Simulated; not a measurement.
# MnSe2 (model structure): convergence and level of theory in optics

Settings are changed, step by step, from a base run on MnSe2 (model structure). The cell was made here by substitution or stacking, whether or not such a phase is known.

Main program and level: unnamed code; DFT, PBE, plane-wave PAW, default files, scalar-relativistic, independent-particle optical response without local fields.

## 1. The structure

The cell holds 3 atoms: 2 Se and 1 Mn. Its edges and angles: a = 3.622 Å, b = 3.622 Å, c = 29.433 Å, α = 90.0°, β = 90.0°, γ = 60.0°. All S replaced by Se in a single layer of MnS2. Vacuum lies along c. The height across the vacuum is the one that the program set for its solve, not the one typed.

## 2. Relaxation

The structure was built or cut out here, so it is relaxed before any spectrum is computed.

This step: DFT, PBE, plane-wave PAW, default files, scalar-relativistic, relaxation.

File input.yaml:

```yaml
crystal:
  lattice:
    - [3.62226785, 0.0, 0.0]
    - [1.81113393, 3.13697597, 0.0]
    - [0.0, 0.0, 18.61412791]
  atoms:
    - { symbol: Se, position: [0.0, 0.0, 0.57565133] }
    - { symbol: Se, position: [0.66666667, 0.66666667, 0.42434867] }
    - { symbol: Mn, position: [0.33333333, 0.33333333, 0.5], spin: 4.0 }
  periodic: [true, true, false]
magnetization:
  spin_polarized: true
kpoints:
  mp_grid: { grid: [9, 9, 1] }
scf:
  occupations: { method: fermi_dirac, width: 0.05 }
hamiltonian:
  xc: pbe
  pseudopotentials: { kind: paw }
output:
  forces: true
  stress: true
relax:
  f_tol: 0.02
  max_steps: 50
  cell: {}
```

The run is started by

```console
dft run input.yaml --threads 4 --pin off --max-ram 8192MiB --backend cpu --events-out ev --progress --plain --runs-dir out
```

Numbers of over 12 decimals in the logs are rounded to 6 here.

What it wrote:

```text
[...]
cell:  # Å, volume = 307.5648 Å³
    - [3.473663, -2.7683212375062394e-9, 0]
    - [1.736831, 3.008280, 0]
    - [0, 0, 29.432734]
  atoms:
    - { symbol: Se, position: [0, 0, 0.365104] }
    - { symbol: Se, position: [0.666667, 0.666667, 0.267325] }
    - { symbol: Mn, position: [0.333333, 0.333333, 0.316215] }
[key lines of the parts left out:]
SCF converged after 9 iterations
Magnetization: 2.8053 μB (24.9027 up, 22.0973 down)
Free energy (F): -14838.433979 eV
Fermi energy:    -5.078007 eV
P = ½ c Tr σ = 0.0453 N/m
```

The job ended after 31 s (4 threads of Intel Xeon Platinum 8175M at 2.50GHz (Skylake/Cascade Lake), shared host; peak memory 0.87 GiB).

With the open boundary the program solves in a cell lengthened to 29.4 Å along the normal; volumes below are of that cell.

Relaxation path:

| step | energy less that of the first step (eV) | largest force component (eV/Å) | volume (Å³) |
| --- | --- | --- | --- |
| 1 | 0.0000 | 0.3374 | 334.44 |
| 2 | -0.0394 | 0.0684 | 325.25 |
| 3 | -0.0604 | 0.0947 | 312.71 |
| 4 | -0.0624 | 0.0230 | 304.71 |
| 5 | -0.0637 | 0.0023 | 307.56 |
| 6* | -0.0629 | 0.0023 | 307.56 |

Relaxation steps marked * repeat the geometry before them on a plane-wave basis chosen anew for their cell, so energy and pressure can jump there.

The run keeps the 12 symmetry operations that it works with, so distortions that break them were not tested.

| cell as run | before | after | change |
| --- | --- | --- | --- |
| a (Å) | 3.622 | 3.474 | -4.1 % |
| b (Å) | 3.622 | 3.474 | -4.1 % |

The atoms that moved most (Å, along periodic axes as changes of fractional coordinates times the final cell, across vacuum about the mean position):

| atom | dx | dy | dz | length |
| --- | --- | --- | --- | --- |
| Se1 | 0.000 | 0.000 | 0.031 | 0.031 |
| Se2 | 0.000 | 0.000 | -0.031 | 0.031 |

Final coordinates:

```xyz
3
Lattice="3.4737 0.0000 0.0000 1.7368 3.0083 0.0000 0.0000 0.0000 29.4327" Properties=species:S:1:pos:R:3
Se    0.0000    0.0000   10.7460
Se    3.4737    2.0055    7.8681
Mn    1.7368    1.0028    9.3071
```

The relaxation ends with a largest force component of 0.0023 eV/Å.

## 3. Spectrum

With the density converged, the vertical transitions are summed over the zone.

This step: DFT, PBE, plane-wave PAW, default files, scalar-relativistic, independent-particle optical response without local fields.

input.yaml, the sections that differ from step 2:

```yaml
crystal:
  lattice:
    - [3.4736629149, -2.8e-09, 0.0]
    - [1.7368314598, 3.0082803271, 0.0]
    - [0.0, 0.0, 17.88]
  atoms:
    - { symbol: Se, position: [0.0, 0.0, 0.5804779033] }
    - { symbol: Se, position: [0.6666666667, 0.6666666667, 0.4195220967] }
    - { symbol: Mn, position: [0.3333333333, 0.3333333333, 0.5], spin: 4.0 }
kpoints:
  mp_grid: { grid: [12, 12, 1] }
output:
  optics:
    e_range: [0, 15]
    de: 0.05
    sigma: 0.05
    drude_damping: 0.05
    nscf_kmesh: { grid: [21, 21, 1] }
    bands: { spectra_wanted_up_to: 15 }
# magnetization, scf, hamiltonian: as in step 2
# relax: removed
```

What it wrote:

```text
[...]
Crystal: 3 atoms, lattice volume = 186.842 Å³
Basis set: ecut = 420 eV, 3641 PW (Γ)
Bands: 31, of which v1, the nominal top of the filled ones, is band 24 counted from 1 (23 counted from 0)
[...]
k-points: 19 of 144
[...]
SCF 1 converged in 13 iterations: F = -14838.428889 eV  dr2 = 2.69e-12
[...]
SCF converged after 13 iterations
Magnetization: 2.8194 μB (24.9097 up, 22.0903 down)
[...]
Free energy (F): -14838.428889 eV
[...]
Fermi energy:    -0.043622 eV
[...]
(head of the table of spectra)
# intraband_term = drude
# n_periodic_directions = 2
# eps1_interband_at_0(xx yy zz xy xz yz) = 22.837958 22.837958 4.096078 0.000000 0.000000 0.000000
# eps1_interband_at_0_completed(xx yy zz) = 22.861920 22.861920 4.119695
# k_sum = mesh_cells
# eps2_relative_error = 0.0038
# drude_weight_relative_error = 0.0119
# eps1_interband_at_0_relative_error = 0.0136
# f_sum_interband_n_eff(xx yy zz) = 18.056389 18.056389 18.446116
# f_sum_interband_n_eff_momentum_only(xx yy zz) = 15.163599 15.163599 15.530174
# fermi_ev = -0.048729
# fermi_mp_grid = 21 21 1
# fermi_mp_shift = 0 0 0
# occupation_method = fermi_dirac
# smearing_width_ev = 5e-2
# drude_damping_ev = 5e-2
# drude_plasma_energy_squared_ev2(xx yy zz xy xz yz) = 2.624106 2.624106 0.000000 -0.000000 0.000000 0.000000
# drude_plasma_energy_ev(xx yy zz) = 1.619909 1.619909 0.000000
# f_sum_intraband_n_eff(xx yy zz) = 0.355582 0.355582 0.000000
# f_sum_n_eff(xx yy zz) = 18.411971 18.411971 18.446116 of n_electrons = 47.000000
```

Run time: 63 s. Hardware: 4 threads; peak memory 2.1 GiB.

Numbers from this step:

| Item | Value |
| --- | --- |
| magnetization | 2.819 μB |
| absolute magnetization | 3.213 μB |
| site moments | -0.06224, -0.06224, 2.803 μB |
| strongest absorbance peak | 2.894 eV |
| peak absorbance | 14.99 % |
| bands summed | 71 |
| spectra valid up to | 22.25 eV |
| program's estimate of the k-sum error in Im epsilon | 0.38 % |
| electrons in the f-sum | 18.41 |

The absorbance of the free sheet, E ∥ x or y has structure finer than the step of the table below, so its rows give means over 0.5 eV, whole bins alone (the curve runs from 0.3 to 15 eV). Peaks (eV: height): 1.45: 12.1, 2.90: 15.0, 3.85: 11.4, 8.60: 11.5, 9.15: 12.2, 9.65: 14.6, 11.65: 11.5.

The absorbance of the free sheet, E ∥ x or y by photon energy; means over each step:

| photon energy (eV) | absorbance of the free sheet, E ∥ x or y (%) |
| --- | --- |
| 1.0 | 5.76 |
| 1.5 | 9.91 |
| 2.0 | 7.95 |
| 2.5 | 8.72 |
| 3.0 | 13.1 |
| 3.5 | 9.65 |
| 4.0 | 8.54 |
| 4.5 | 6.96 |
| 5.0 | 6.14 |
| 5.5 | 4.39 |
| 6.0 | 4.89 |
| 6.5 | 6.00 |
| 7.0 | 8.15 |
| 7.5 | 7.24 |
| 8.0 | 8.56 |
| 8.5 | 9.35 |
| 9.0 | 10.9 |
| 9.5 | 13.0 |
| 10.0 | 12.8 |
| 10.5 | 11.8 |
| 11.0 | 10.3 |
| 11.5 | 10.1 |
| 12.0 | 10.1 |
| 12.5 | 7.39 |
| 13.0 | 6.62 |
| 13.5 | 6.72 |
| 14.0 | 6.26 |
| 14.5 | 5.72 |

## 4. Functional r2SCAN

The geometry of step 3 again, with the functional and the cutoff changed.

One rung up from the GGA: a meta-GGA.

This step: DFT, r2SCAN, plane-wave PAW, default files, scalar-relativistic, independent-particle optical response without local fields.

input.yaml, as its differences from that of step 3:

```diff
@@ -16,3 +16,3 @@
 hamiltonian:
-  xc: pbe
+  xc: r2scan
   pseudopotentials: { kind: paw }
```

Total energies of two functionals don't compare. The cutoff isn't typed and follows the default for these files.

What it wrote:

```text
[...]
Crystal: 3 atoms, lattice volume = 186.842 Å³
Basis set: ecut = 500 eV, 4745 PW (Γ), exchange–correlation on 108×108×540 points (64 copies of the dense FFT grid, shifted against one another)
Bands: 31, of which v1, the nominal top of the filled ones, is band 24 counted from 1 (23 counted from 0)
[...]
k-points: 19 of 144
[...]
SCF 1 converged in 21 iterations: F = -14862.202251 eV  dr2 = 7.83e-13
[...]
SCF converged after 21 iterations
Magnetization: 3.0106 μB (25.0053 up, 21.9947 down)
[...]
Free energy (F): -14862.202251 eV
[...]
Fermi energy:    -0.068972 eV
[...]
(head of the table of spectra)
# intraband_term = drude
# n_periodic_directions = 2
[...]
# eps1_interband_at_0_completed(xx yy zz) = 20.237207 20.237207 3.951919
# k_sum = mesh_cells
# eps2_relative_error = 0.0018
# drude_weight_relative_error = 0.0132
# eps1_interband_at_0_relative_error = 0.0069
# f_sum_interband_n_eff(xx yy zz) = 19.005988 19.005988 19.246550
# f_sum_interband_n_eff_momentum_only(xx yy zz) = 14.528613 14.528613 14.690645
# fermi_ev = -0.081236
# fermi_mp_grid = 21 21 1
# fermi_mp_shift = 0 0 0
# occupation_method = fermi_dirac
# smearing_width_ev = 5e-2
# drude_damping_ev = 5e-2
[...]
# drude_plasma_energy_ev(xx yy zz) = 1.124264 1.124264 0.000000
# f_sum_intraband_n_eff(xx yy zz) = 0.171276 0.171276 0.000000
# f_sum_n_eff(xx yy zz) = 19.177263 19.177263 19.246550 of n_electrons = 47.000000
```

Run time: 3.7 min. Hardware: 4 threads; peak memory 2.8 GiB; 14 min of CPU time.

Numbers from this step:

```
magnetization                                       : 3.011 μB
absolute magnetization                              : 3.809 μB
site moments                                        : -0.1304, -0.1304, 3.200 μB
strongest absorbance peak                           : 3.347 eV
peak absorbance                                     : 16.58 %
bands summed                                        : 70
spectra valid up to                                 : 22.51 eV
program's estimate of the k-sum error in Im epsilon : 0.18 %
electrons in the f-sum                              : 19.18
```

Bands touch or overlap by little at this level, so the carriers are few and their weight hangs on smearing, mesh and functional.

The absorbance of the free sheet has structure finer than the step of the table below, so its rows give means over 0.5 eV, whole bins alone (the curve runs from 0.3 to 15 eV). Peaks (eV: height): base run 1.45: 12.1, 2.90: 15.0, 3.85: 11.4, 8.60: 11.5, 9.15: 12.2, 9.65: 14.6, 11.65: 11.5; functional r2SCAN 1.50: 14.0, 2.25: 12.2, 2.65: 10.5, 3.35: 16.6, 5.35: 9.88, 10.30: 14.0, 10.75: 15.3.

The runs together. Absorbance of the free sheet against photon energy; means over each step:

| photon energy (eV) | base run (%) | functional r2SCAN (%) |
| --- | --- | --- |
| 1.0 | 5.76 | 5.34 |
| 1.5 | 9.91 | 9.61 |
| 2.0 | 7.95 | 8.86 |
| 2.5 | 8.72 | 9.61 |
| 3.0 | 13.1 | 7.15 |
| 3.5 | 9.65 | 12.0 |
| 4.0 | 8.54 | 8.61 |
| 4.5 | 6.96 | 7.84 |
| 5.0 | 6.14 | 6.86 |
| 5.5 | 4.39 | 6.26 |
| 6.0 | 4.89 | 4.33 |
| 6.5 | 6.00 | 3.80 |
| 7.0 | 8.15 | 5.16 |
| 7.5 | 7.24 | 8.15 |
| 8.0 | 8.56 | 8.23 |
| 8.5 | 9.35 | 8.42 |
| 9.0 | 10.9 | 9.04 |
| 9.5 | 13.0 | 10.7 |
| 10.0 | 12.8 | 12.5 |
| 10.5 | 11.8 | 12.7 |
| 11.0 | 10.3 | 12.7 |
| 11.5 | 10.1 | 11.3 |
| 12.0 | 10.1 | 11.0 |
| 12.5 | 7.39 | 10.6 |
| 13.0 | 6.62 | 9.93 |
| 13.5 | 6.72 | 7.50 |
| 14.0 | 6.26 | 7.19 |
| 14.5 | 5.72 | 6.67 |

The strongest peak goes from 2.89 to 3.35 eV, at 3.6 times the base run's time.

## 5. Spin-orbit coupling

Spin-orbit coupling splits p, d and f bands, most on heavy atoms, and doubles the states to solve for.

This step: DFT, PBE, plane-wave PAW, default files, with spin-orbit coupling, independent-particle optical response without local fields.

input.yaml, the sections that differ from step 4:

```yaml
crystal:
  lattice:
    - [3.4736629149, -2.8e-09, 0.0]
    - [1.7368314598, 3.0082803271, 0.0]
    - [0.0, 0.0, 17.88]
  atoms:
    - { symbol: Se, position: [0.0, 0.0, 0.5804779033] }
    - { symbol: Se, position: [0.6666666667, 0.6666666667, 0.4195220967] }
    - { symbol: Mn, position: [0.3333333333, 0.3333333333, 0.5], spin: 4.0, spin_axis: [0.0, 0.0, 1.0] }
magnetization:
  noncollinear: true
  spin_orbit: true
hamiltonian:
  xc: pbe
  pseudopotentials: { kind: paw_fr }
# kpoints, scf, output: as in step 4
```

What it wrote:

```text
Warning: scf.convergence.dr2_threshold = 1e-7 eV is looser than 1e-11 eV, the default for `output.optics` on PAW and all-electron files: empty levels that such a close leaves unsettled move lines of the spectra; set scf.convergence.dr2_threshold to the tightest value that every SCF of the run reaches
[...]
Crystal: 3 atoms, lattice volume = 186.842 Å³
Basis set: ecut = 420 eV, 3641 PW (Γ)
Bands: 58, of which v1, the nominal top of the filled ones, is band 47 counted from 1 (46 counted from 0)
[...]
k-points: 19 of 144 (time reversal used)
[...]
SCF 1 converged in 15 iterations: F = -14838.920223 eV  dr2 = 2.45e-9
[...]
SCF converged after 15 iterations
[...]
Magnetization: |M| = 2.8179 μB,  M = (+0.0000, +0.0000, +2.8179) μB
[...]
Free energy (F): -14838.920223 eV
[...]
Fermi energy:    -0.039220 eV
[...]
(head of the table of spectra)
# intraband_term = drude
# n_periodic_directions = 2
[...]
# eps1_interband_at_0_completed(xx yy zz) = 18.996273 18.996273 4.117407
# k_sum = mesh_cells
# eps2_relative_error = 0.0017
# drude_weight_relative_error = 0.0045
# eps1_interband_at_0_relative_error = 0.0037
# f_sum_interband_n_eff(xx yy zz) = 17.941470 17.941470 18.327185
# f_sum_interband_n_eff_momentum_only(xx yy zz) = 15.096840 15.096840 15.460986
# fermi_ev = -0.045669
# fermi_mp_grid = 21 21 1
# fermi_mp_shift = 0 0 0
# occupation_method = fermi_dirac
# smearing_width_ev = 5e-2
# drude_damping_ev = 5e-2
[...]
# drude_plasma_energy_ev(xx yy zz) = 1.577839 1.577839 0.000000
# f_sum_intraband_n_eff(xx yy zz) = 0.337353 0.337353 0.000000
# f_sum_n_eff(xx yy zz) = 18.278823 18.278823 18.327185 of n_electrons = 47.000000
```

Elapsed: 9.1 min, on 4 threads; peak memory 3.3 GiB.

This step gave:

| Property | Result |
| --- | --- |
| magnetization | 2.818 μB |
| absolute magnetization | 3.208 μB |
| strongest absorbance peak | 9.635 eV |
| peak absorbance | 14.42 % |
| bands summed | 138 |
| spectra valid up to | 21.79 eV |
| program's estimate of the k-sum error in Im epsilon | 0.17 % |
| electrons in the f-sum | 18.28 |

The absorbance of the free sheet has structure finer than the step of the table below, so its rows give means over 0.5 eV, whole bins alone (the curve runs from 0.3 to 15 eV). Peaks (eV: height): base run 1.45: 12.1, 2.90: 15.0, 3.85: 11.4, 8.60: 11.5, 9.15: 12.2, 9.65: 14.6, 11.65: 11.5; spin-orbit coupling 1.45: 12.2, 2.25: 9.63, 2.90: 14.2, 3.85: 11.1, 6.80: 9.50, 9.65: 14.4, 11.65: 11.7.

The runs together. Table of absorbance of the free sheet by photon energy; means over each step:

| photon energy (eV) | base run (%) | spin-orbit coupling (%) |
| --- | --- | --- |
| 1.0 | 5.76 | 5.82 |
| 1.5 | 9.91 | 9.72 |
| 2.0 | 7.95 | 8.14 |
| 2.5 | 8.72 | 8.88 |
| 3.0 | 13.1 | 12.9 |
| 3.5 | 9.65 | 9.58 |
| 4.0 | 8.54 | 8.62 |
| 4.5 | 6.96 | 6.93 |
| 5.0 | 6.14 | 6.08 |
| 5.5 | 4.39 | 4.45 |
| 6.0 | 4.89 | 5.04 |
| 6.5 | 6.00 | 6.00 |
| 7.0 | 8.15 | 8.10 |
| 7.5 | 7.24 | 7.25 |
| 8.0 | 8.56 | 8.49 |
| 8.5 | 9.35 | 9.33 |
| 9.0 | 10.9 | 10.9 |
| 9.5 | 13.0 | 12.9 |
| 10.0 | 12.8 | 12.9 |
| 10.5 | 11.8 | 11.8 |
| 11.0 | 10.3 | 10.3 |
| 11.5 | 10.1 | 10.1 |
| 12.0 | 10.1 | 10.1 |
| 12.5 | 7.39 | 7.41 |
| 13.0 | 6.62 | 6.66 |
| 13.5 | 6.72 | 6.72 |
| 14.0 | 6.26 | 6.28 |
| 14.5 | 5.72 | 5.68 |

The strongest peak, at 2.89 eV before, now lies at 9.64 eV (another peak of like height takes the lead), at 8.7 times the base run's time.

## 6. Another setting tried

In this try the input is made faulty on purpose, to show what that does.

This step: DFT, PBE, plane-wave PAW, default files, scalar-relativistic, independent-particle optical response without local fields.

File input.yaml:

```yaml
crystal:
  lattice:
    - [3.4736629149, -2.8e-09, 0.0]
    - [1.7368314598, 3.0082803271, 0.0]
    - [0.0, 0.0, 17.88]
  atoms:
    - { symbol: Se, position: [0.0, 0.0, 0.5804779033] }
    - { symbol: Se, position: [0.6666666667, 0.6666666667, 0.4195220967] }
    - { symbol: Mn, position: [0.3333333333, 0.3333333333, 0.5], spin: 4.0 }
magnetization:
  spin_polarized: true
kpoints:
  mp_grid: { grid: [12, 12, 1] }
scf:
  occupations: { method: fermi_dirac, width: 0.05 }
  n_extra_bands: 1
  max_iter: 60
hamiltonian:
  xc: pbe
  pseudopotentials: { kind: paw }
output:
  optics:
    e_range: [0, 15]
    de: 0.05
    sigma: 0.05
    drude_damping: 0.05
    nscf_kmesh: { grid: [21, 21, 1] }
    bands: scf
```

What it wrote:

```text
Error: inconsistent input (scf.n_extra_bands): n_bands = 25 cannot host the net starting moment |Σ_I m_I| = 4.0000 μB: with N_el = 47 the majority spin channel must hold (N_el + |M|)/2 = 25.5000 electrons at no more than one per band — at least 26 bands (25 bands cap the reachable moment at 2·n_bands − N_el = 3.0000 μB); raise scf.n_extra_bands until at least 26 bands are solved (omitted, it auto-derives to 31) or lower the seeds (crystal.atoms[].spin / magnetization.per_species / magnetization.initial_magnetization)
```

Wall time 0.09 s (4 threads); peak memory 0.11 GiB.

The run ended with an error.

The program's message: “Error: inconsistent input (scf.n_extra_bands): n_bands = 25 cannot host the net starting moment |Σ_I m_I| = 4.0000 μB: with N_el = 47 the majority spin channel must hold (N_el + |M|)/2 = 25.5000 elect …”

The change that led to it: output.optics.bands = "scf" and scf.n_extra_bands = 1.

The base run's input doesn't have this fault.

[end of part 1 of 2]

[Logs are printed without paths, hosts, clocks, repeated set-up lines and the standing remarks that a program may print on its own settings, such as how far it seeks lower states.]

[Hosts, paths, dates, database ids (printed as entryN), source tags and the programs' standing remarks are cut or masked in the printed files.]
